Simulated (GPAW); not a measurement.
# Cost against accuracy in the optics of AlP

Aim: to see which settings the spectrum of AlP depends on, and what each costs. The cell comes from an older database entry, whose edges can differ from later determinations, mostly by under a per cent.

Calculated with GPAW 26.7.0; DFT, LDA, plane-wave PAW (GPAW data sets), scalar-relativistic, RPA, optical limit.

The database entry behind the starting cell differs from later determinations by our own check (0.1 to 0.3 % short, probably kX units), so it need not match the best structure at ambient conditions.

**1. The starting structure**

The structure is cubic, space group F-43m (No. 216). The conventional cell has a = 5.451 Å, b = 5.451 Å, c = 5.451 Å, α = 90.00°, β = 90.00°, γ = 90.00°. P has 4 Al at 2.36 Å nearest. Nearest to Al lie 4 P at 2.36 Å. Farther neighbours are not listed.

As a file:

```xyz
2
Lattice="0.0000 2.7255 2.7255 2.7255 0.0000 2.7255 2.7255 2.7255 0.0000" Properties=species:S:1:pos:R:3 pbc="T T T"
P     4.0882    4.0882    4.0882
Al    0.0000    0.0000    0.0000
```

**2. Bands for the response**

At the fixed density, many empty bands are solved on the mesh of the response, since the spectrum sums over them.

This step: DFT, LDA, plane-wave PAW (GPAW data sets), scalar-relativistic, bands at fixed density (GPAW 26.7.0).

nscf.py

```python
from ase.dft.bandgap import bandgap
from gpaw import GPAW, FermiDirac

calc = GPAW('gs.gpw').fixed_density(kpts={'size': (11, 11, 11), 'gamma': True}, nbands=42, convergence={'bands': 36},
                                    occupations=FermiDirac(0.001), txt='nscf.txt')
print('gap (eV)', bandgap(calc, output=None)[0])
print('direct gap (eV)', bandgap(calc, direct=True, output=None)[0])
print('top band over the Fermi level (eV)', min(calc.get_eigenvalues(kpt=k)[35] for k in range(len(calc.get_ibz_k_points()))) - calc.get_fermi_level())
calc.write('full.gpw', mode='all')
```

On the command line:

```console
> OMP_NUM_THREADS=1 python nscf.py
```

Numbers of over 12 decimals in the logs are rounded to 6 here.

Log:

```text
Diagonalizing LCAO Hamiltonian
Converting LCAO to pw mode
convergence criteria:
- Maximum integral of absolute [eigenst]ate change: 4e-08 eV^2 / valence electron
maximum number of iterations: 150

SCF iterations
|iter     |      energy | eigst |  dens |
|iter:   1||             | +3.99 |       |
|iter:   2||             | +2.59 |       |
|iter:   3||             | +1.54 |       |
[...]
|iter:  13||             | -6.30 |       |
|iter:  14||             | -6.87 |       |
|iter:  15||             | -7.42c|       |
SCF steps: 15
  __  _  _
 | _ |_)|_||  |
 |__||  | ||/\| - 26.7.0

Versions:
  Python: 3.12.14
  ASE:    3.29.0
  Numpy:  2.5.5
  Scipy:  1.18.1
  Libxc:  7.0.0

Input parameters:
  mode=PW(ecut=500.0),
  convergence={'bands': 36},
  gpts=array([20, 20, 20]),
  kpts=MonkhorstPack(size=(11, 11, 11), gamma=True),
  maxiter=150,
  nbands=42,
  occupations=Occupations(name='fermi-dirac', width=0.001, fixmagmom=False),
  parallel={},
  xc=XC(name='LDA')

--- standard output ---
gap (eV) 1.488804
direct gap (eV) 3.155022
top band over the Fermi level (eV) 38.799985
```

Run time: 44 s. Hardware: 1 thread of Arm Neoverse V2, shared host; peak memory 0.18 GiB.

Read-outs, printed or worked out from the files:

| Quantity | Value |
| --- | --- |
| gap on the k-mesh | 1.489 eV |
| direct gap on the mesh | 3.155 eV |

**3. Dielectric function, RPA**

Local fields let the induced charge screen the field inside the cell, which as a rule lowers ε, most along directions where the density is uneven.

This step: DFT, LDA, plane-wave PAW (GPAW data sets), scalar-relativistic, RPA, optical limit (GPAW 26.7.0).

df.py

```python
from gpaw.response.df import DielectricFunction

df = DielectricFunction('full.gpw', frequencies={'type': 'nonlinear', 'domega0': 0.03, 'omega2': 8},
                        ecut=50,
                        eta=0.15,
                        nbands=36,
                        txt='df.txt')
for direction in ['x']:
    df.get_dielectric_function(xc='RPA', direction=direction, filename=f'df_{direction}.csv')
```

On the command line:

```console
> OMP_NUM_THREADS=1 python df.py
```

Log:

```text
Using integrator: PointIntegrator
NonLinearFrequencyDescriptor(from 0.000 to 54.791 eV, 477 points)
Nonperiodic BCs:  [False False False]
Using integrator: PointIntegrator
NonLinearFrequencyDescriptor(from 0.000 to 54.791 eV, 477 points)
Nonperiodic BCs:  [False False False]

Calculating chi0 body with:
    Ground state adapter containing:
    Number of spins: 1
    Number of kpoints: 1331
    Number of irreducible kpoints: 56
    Number of completely occupied states: 4
    Number of partially occupied states: 4

    Linear response parametrization:
    q_c: [0.0, 0.0, 0.0]
[...]
Calculating chi0 optical extensions with:
    Ground state adapter containing:
    Number of spins: 1
    Number of kpoints: 1331
    Number of irreducible kpoints: 56
    Number of completely occupied states: 4
    Number of partially occupied states: 4

    Linear response parametrization:
    Number of frequency points: 477
    Planewave cutoff: 50.0
    Number of bands: 36
    Number of planewaves: 27
    Broadening (eta): 0.15
Integrating chi0 head and wings.

Symmetries of q_c:
    Direct symmetries (Uq -> q): 24
    Indirect symmetries (TUq -> q): 24
In total 48 allowed symmetries.

56 groups of equivalent kpoints. 95.792637% reduction.

Integral kind: spectral function wings
```

Run time: 3.7 s. Hardware: 1 thread; peak memory 0.21 GiB.

Numbers from this step:

| Quantity | Value |
| --- | --- |
| electronic dielectric constant ε∞, mean over x, y and z (by symmetry where fewer were run) | 8.008 |
| main peak of Im epsilon, first axis | 4.410 eV |

Values under the direct gap are tails of Lorentzian lines. Im ε, E ∥ x against photon energy; read off at these points:

```
photon energy (eV)  Im ε, E ∥ x
              0.00            0
              0.50       0.0470
              1.00        0.102
              1.50        0.177
              2.00        0.297
              2.50        0.539
              3.00         1.34
              3.50         6.67
              4.00         16.6
              4.42         21.5
              4.50         20.1
              5.00         14.7
              5.50         13.7
              5.56         14.1
              6.00         7.11
              6.50         6.14
              7.00         4.53
              7.50         4.18
              8.00         3.60
              8.50         2.41
              9.00         2.24
              9.50         1.72
             10.00         1.67
             10.50         1.39
             11.00         1.05
             11.50        0.782
             12.00        0.805
             12.50        0.657
             13.00        0.481
             13.50        0.407
```

The Im ε, E ∥ x has its highest peak at 4.42 eV. 

**4. Scissors of 0.4 eV**

A scissors shift moves all empty bands up rigidly, as a cheap stand-in for the quasiparticle correction.

df.py, as its differences from that of step 3:

```diff
@@ -6,2 +6,3 @@
                         nbands=36,
+                        eshift=0.4,
                         txt='df.txt')
```

On the command line:

```console
> OMP_NUM_THREADS=1 python df.py
```

Log:

```text
Using integrator: PointIntegrator
NonLinearFrequencyDescriptor(from 0.000 to 54.791 eV, 477 points)
Nonperiodic BCs:  [False False False]
Using integrator: PointIntegrator
NonLinearFrequencyDescriptor(from 0.000 to 54.791 eV, 477 points)
Nonperiodic BCs:  [False False False]

Calculating chi0 body with:
    Ground state adapter containing:
    Number of spins: 1
    Number of kpoints: 1331
    Number of irreducible kpoints: 56
    Number of completely occupied states: 4
    Number of partially occupied states: 4

    Linear response parametrization:
    q_c: [0.0, 0.0, 0.0]
[...]
Calculating chi0 optical extensions with:
    Ground state adapter containing:
    Number of spins: 1
    Number of kpoints: 1331
    Number of irreducible kpoints: 56
    Number of completely occupied states: 4
    Number of partially occupied states: 4

    Linear response parametrization:
    Number of frequency points: 477
    Planewave cutoff: 50.0
    Number of bands: 36
    Number of planewaves: 27
    Broadening (eta): 0.15
Integrating chi0 head and wings.

Symmetries of q_c:
    Direct symmetries (Uq -> q): 24
    Indirect symmetries (TUq -> q): 24
In total 48 allowed symmetries.

56 groups of equivalent kpoints. 95.792637% reduction.

Integral kind: spectral function wings
```

Run time: 3.7 s. Hardware: 1 thread; peak memory 0.21 GiB.

Numbers from this step:

- electronic dielectric constant ε∞, mean over x, y and z (by symmetry where fewer were run): 7.503
- main peak of Im epsilon, first axis: 4.810 eV

The runs together. Im ε against photon energy; read off at these points:

```
photon energy (eV)  base run  scissors of 0.4 eV
             0.000         0                   0
             0.250    0.0231              0.0179
             0.500    0.0470              0.0363
             0.750    0.0729              0.0560
             1.000     0.102              0.0776
             1.250     0.136               0.102
             1.500     0.177               0.131
             1.750     0.229               0.165
             2.000     0.297               0.209
             2.250     0.393               0.265
             2.500     0.539               0.342
             2.750     0.788               0.453
             3.000      1.34               0.629
             3.250      2.64               0.956
             3.500      6.67                1.77
             3.750      9.75                3.82
             4.000      16.6                8.19
             4.250      19.6                11.6
             4.425      21.5                17.3
             4.500      20.1                18.3
             4.750      17.3                21.0
             4.793      17.4                21.5
             5.000      14.7                17.7
             5.250      12.2                16.9
             5.500      13.7                13.8
             5.565      14.1                13.1
             5.750      10.7                11.9
             6.000      7.11                13.9
             6.250      6.79                8.65
             6.500      6.14                6.76
             6.750      4.67                6.97
             7.000      4.53                5.18
             7.250      4.74                4.60
             7.500      4.18                4.47
             7.750      4.01                4.81
             8.000      3.60                4.05
             8.250      2.69                4.14
             8.500      2.41                3.05
             8.750      2.04                2.65
             9.000      2.24                2.24
             9.250      2.41                2.18
             9.500      1.72                2.30
             9.750      1.41                2.35
            10.000      1.67                1.46
            10.250      1.85                1.54
            10.500      1.39                1.82
            10.750      1.07                1.71
            11.000      1.05                1.24
            11.250      1.04                1.08
            11.500     0.782                1.07
            11.750     0.817               0.926
            12.000     0.805               0.788
            12.250     0.687               0.866
            12.500     0.657               0.724
            12.750     0.545               0.682
            13.000     0.481               0.652
            13.250     0.476               0.515
            13.500     0.407               0.482
            13.750     0.414               0.458
```

ε∞ goes from 8.01 to 7.50 and the main peak goes from 4.41 to 4.81 eV, at about the same cost with the bands' step included (this step alone took 3.7 s, against 3.7 s).

**5. Scissors of 0.8 eV**

The gap is opened by hand; the transitions move up and the static response falls.

df.py, as its differences from that of step 4:

```diff
@@ -6,3 +6,3 @@
                         nbands=36,
-                        eshift=0.4,
+                        eshift=0.8,
                         txt='df.txt')
```

On the command line:

```console
> OMP_NUM_THREADS=1 python df.py
```

Log:

```text
Using integrator: PointIntegrator
NonLinearFrequencyDescriptor(from 0.000 to 54.791 eV, 477 points)
Nonperiodic BCs:  [False False False]
Using integrator: PointIntegrator
NonLinearFrequencyDescriptor(from 0.000 to 54.791 eV, 477 points)
Nonperiodic BCs:  [False False False]

Calculating chi0 body with:
    Ground state adapter containing:
    Number of spins: 1
    Number of kpoints: 1331
    Number of irreducible kpoints: 56
    Number of completely occupied states: 4
    Number of partially occupied states: 4

    Linear response parametrization:
    q_c: [0.0, 0.0, 0.0]
[...]
Calculating chi0 optical extensions with:
    Ground state adapter containing:
    Number of spins: 1
    Number of kpoints: 1331
    Number of irreducible kpoints: 56
    Number of completely occupied states: 4
    Number of partially occupied states: 4

    Linear response parametrization:
    Number of frequency points: 477
    Planewave cutoff: 50.0
    Number of bands: 36
    Number of planewaves: 27
    Broadening (eta): 0.15
Integrating chi0 head and wings.

Symmetries of q_c:
    Direct symmetries (Uq -> q): 24
    Indirect symmetries (TUq -> q): 24
In total 48 allowed symmetries.

56 groups of equivalent kpoints. 95.792637% reduction.

Integral kind: spectral function wings
```

Elapsed: 3.7 s, on 1 thread; peak memory 0.21 GiB.

Read-outs, printed or worked out from the files:

```
electronic dielectric constant ε∞, mean over x, y and z (by symmetry where fewer were run) : 7.072
main peak of Im epsilon, first axis                                                        : 5.209 eV
```

The runs together. Im ε against photon energy; read off at these points:

```
photon energy (eV)  base run  scissors of 0.8 eV
              0.00         0                   0
              0.50    0.0470              0.0287
              1.00     0.102              0.0607
              1.50     0.177               0.100
              2.00     0.297               0.155
              2.50     0.539               0.238
              3.00      1.34               0.389
              3.50      6.67               0.740
              4.00      16.6                2.31
              4.42      21.5                8.45
              4.50      20.1                9.21
              5.00      14.7                19.2
              5.22      12.5                21.6
              5.50      13.7                17.1
              5.56      14.1                17.5
              6.00      7.11                12.8
              6.50      6.14                12.1
              7.00      4.53                6.78
              7.50      4.18                4.74
              8.00      3.60                4.63
              8.50      2.41                4.04
              9.00      2.24                2.77
              9.50      1.72                2.08
             10.00      1.67                2.42
             10.50      1.39                1.41
             11.00      1.05                1.90
             11.50     0.782                1.12
             12.00     0.805                1.09
             12.50     0.657               0.816
             13.00     0.481               0.701
             13.50     0.407               0.592
```

ε∞ goes from 8.01 to 7.07 and the main peak goes from 4.41 to 5.21 eV, at about the same cost with the bands' step included (this step alone took 3.7 s, against 3.7 s).

**6. Scissors of 1.2 eV**

df.py, as its differences from that of step 5:

```diff
@@ -6,3 +6,3 @@
                         nbands=36,
-                        eshift=0.8,
+                        eshift=1.2,
                         txt='df.txt')
```

On the command line:

```console
> OMP_NUM_THREADS=1 python df.py
```

Log:

```text
Using integrator: PointIntegrator
NonLinearFrequencyDescriptor(from 0.000 to 54.791 eV, 477 points)
Nonperiodic BCs:  [False False False]
Using integrator: PointIntegrator
NonLinearFrequencyDescriptor(from 0.000 to 54.791 eV, 477 points)
Nonperiodic BCs:  [False False False]

Calculating chi0 body with:
    Ground state adapter containing:
    Number of spins: 1
    Number of kpoints: 1331
    Number of irreducible kpoints: 56
    Number of completely occupied states: 4
    Number of partially occupied states: 4

    Linear response parametrization:
    q_c: [0.0, 0.0, 0.0]
[...]
Calculating chi0 optical extensions with:
    Ground state adapter containing:
    Number of spins: 1
    Number of kpoints: 1331
    Number of irreducible kpoints: 56
    Number of completely occupied states: 4
    Number of partially occupied states: 4

    Linear response parametrization:
    Number of frequency points: 477
    Planewave cutoff: 50.0
    Number of bands: 36
    Number of planewaves: 27
    Broadening (eta): 0.15
Integrating chi0 head and wings.

Symmetries of q_c:
    Direct symmetries (Uq -> q): 24
    Indirect symmetries (TUq -> q): 24
In total 48 allowed symmetries.

56 groups of equivalent kpoints. 95.792637% reduction.

Integral kind: spectral function wings
```

Run time: 3.7 s. Hardware: 1 thread; peak memory 0.21 GiB.

Read-outs, printed or worked out from the files:

```
electronic dielectric constant ε∞, mean over x, y and z (by symmetry where fewer were run) : 6.696
main peak of Im epsilon, first axis                                                        : 5.608 eV
```

The runs together. The Im ε by photon energy; read off at these points:

```
photon energy (eV)  base run  scissors of 1.2 eV
             0.000         0                   0
             0.250    0.0231              0.0114
             0.500    0.0470              0.0231
             0.750    0.0729              0.0354
             1.000     0.102              0.0485
             1.250     0.136              0.0628
             1.500     0.177              0.0788
             1.750     0.229              0.0972
             2.000     0.297               0.119
             2.250     0.393               0.144
             2.500     0.539               0.176
             2.750     0.788               0.216
             3.000      1.34               0.268
             3.250      2.64               0.338
             3.500      6.67               0.440
             3.750      9.75               0.599
             4.000      16.6               0.882
             4.250      19.6                1.55
             4.425      21.5                2.47
             4.500      20.1                3.16
             4.750      17.3                7.52
             5.000      14.7                10.6
             5.250      12.2                17.7
             5.500      13.7                20.3
             5.565      14.1                21.3
             5.615      13.8                21.6
             5.750      10.7                18.8
             6.000      7.11                17.4
             6.250      6.79                14.2
             6.500      6.14                11.9
             6.750      4.67                14.2
             7.000      4.53                9.63
             7.250      4.74                6.95
             7.500      4.18                6.94
             7.750      4.01                5.70
             8.000      3.60                4.70
             8.250      2.69                4.57
             8.500      2.41                4.89
             8.750      2.04                4.15
             9.000      2.24                4.14
             9.250      2.41                3.37
             9.500      1.72                2.72
             9.750      1.41                2.38
            10.000      1.67                2.14
            10.250      1.85                2.31
            10.500      1.39                2.45
            10.750      1.07                1.59
            11.000      1.05                1.50
            11.250      1.04                1.77
            11.500     0.782                1.83
            11.750     0.817                1.35
            12.000     0.805                1.10
            12.250     0.687                1.08
            12.500     0.657                1.01
            12.750     0.545               0.797
            13.000     0.481               0.863
            13.250     0.476               0.784
            13.500     0.407               0.706
            13.750     0.414               0.675
```

ε∞ goes from 8.01 to 6.70 and the main peak goes from 4.41 to 5.61 eV, at about the same cost with the bands' step included (this step alone took 3.7 s, against 3.7 s).

(Part 1 of 2 ends here.)

[Machine, clock and banner lines and Python warnings are left out of the logs.]

[Logs are printed without paths, hosts, clocks, repeated set-up lines and the standing remarks that a program may print on its own settings, such as how far it seeks lower states.]

[Hosts, paths, dates, database ids (printed as entryN), source tags and the programs' standing remarks are cut or masked in the printed files.]
